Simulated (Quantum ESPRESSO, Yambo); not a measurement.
Two runs on PbS (Galena).

The database entry behind the starting cell differs from later determinations by our own check (about 0.1 % short), so it need not match the best structure at ambient conditions.

```xyz
2
Lattice="0.0000 2.9657 2.9657 2.9657 0.0000 2.9657 2.9657 2.9657 0.0000" Properties=species:S:1:pos:R:3 pbc="T T T"
Pb    0.0000    0.0000    0.0000
S     2.9657    2.9657    2.9657
```

The cell and positions come from the Crystallography Open Database and are kept as given unless a step says otherwise. Spin-orbit coupling is left out unless a run names it.

The first (Yambo, G0W0 on PBE, norm-conserving files, 4×4×4 mesh, 265 bands, screening to 231.3 eV, Godby-Needs plasmon pole) moved the gap on the mesh from 0.37 eV to 0.68 eV.

What gap does the second give (Yambo, one-shot Hartree-Fock on PBE, norm-conserving files, 4×4×4 mesh, 265 bands, static)?

4.89 eV, that is +4.21 eV from the first. Without screening, exchange opens the gap far too much.

The 4×4×4 mesh is coarse for this cell, which bears on the long-range parts of exchange and screening.

Where an edge is built on 6p states of lead, bismuth or thallium, scalar-relativistic gaps usually stand too wide, by a few tenths to over one eV.

Measured cost of this study's runs, whether or not they are used above (PbS, 2 atoms, cutoff 76 Ry), all on 4 MPI ranks of Intel Xeon Platinum 8259CL at 2.50GHz (Skylake/Cascade Lake), shared host:

| program | run | level | k-mesh | bands | wall time |
| --- | --- | --- | --- | --- | --- |
| Quantum ESPRESSO's pw.x | SCF | PBE | 6×6×6 | – | 8.5 s |
| Quantum ESPRESSO's pw.x | states at fixed density | PBE | 4×4×4 | 629 | 92 s |

Each time is that of one step. Some steps read the files of earlier runs, which need not all be listed here.

[Paths, hosts, dates, memory and timing lines, banners, echoed tables and standing remarks are left out of the program output.]

[Logs are printed without paths, hosts, clocks, repeated set-up lines and the standing remarks that a program may print on its own settings, such as how far it seeks lower states.]

[Runs of the session that timed out or met a known fault of the program may be left out.]

[Hosts, paths, dates, database ids (printed as entryN), source tags and the programs' standing remarks are cut or masked in the printed files.]

[This study's Quantum ESPRESSO runs used version 7.5.]
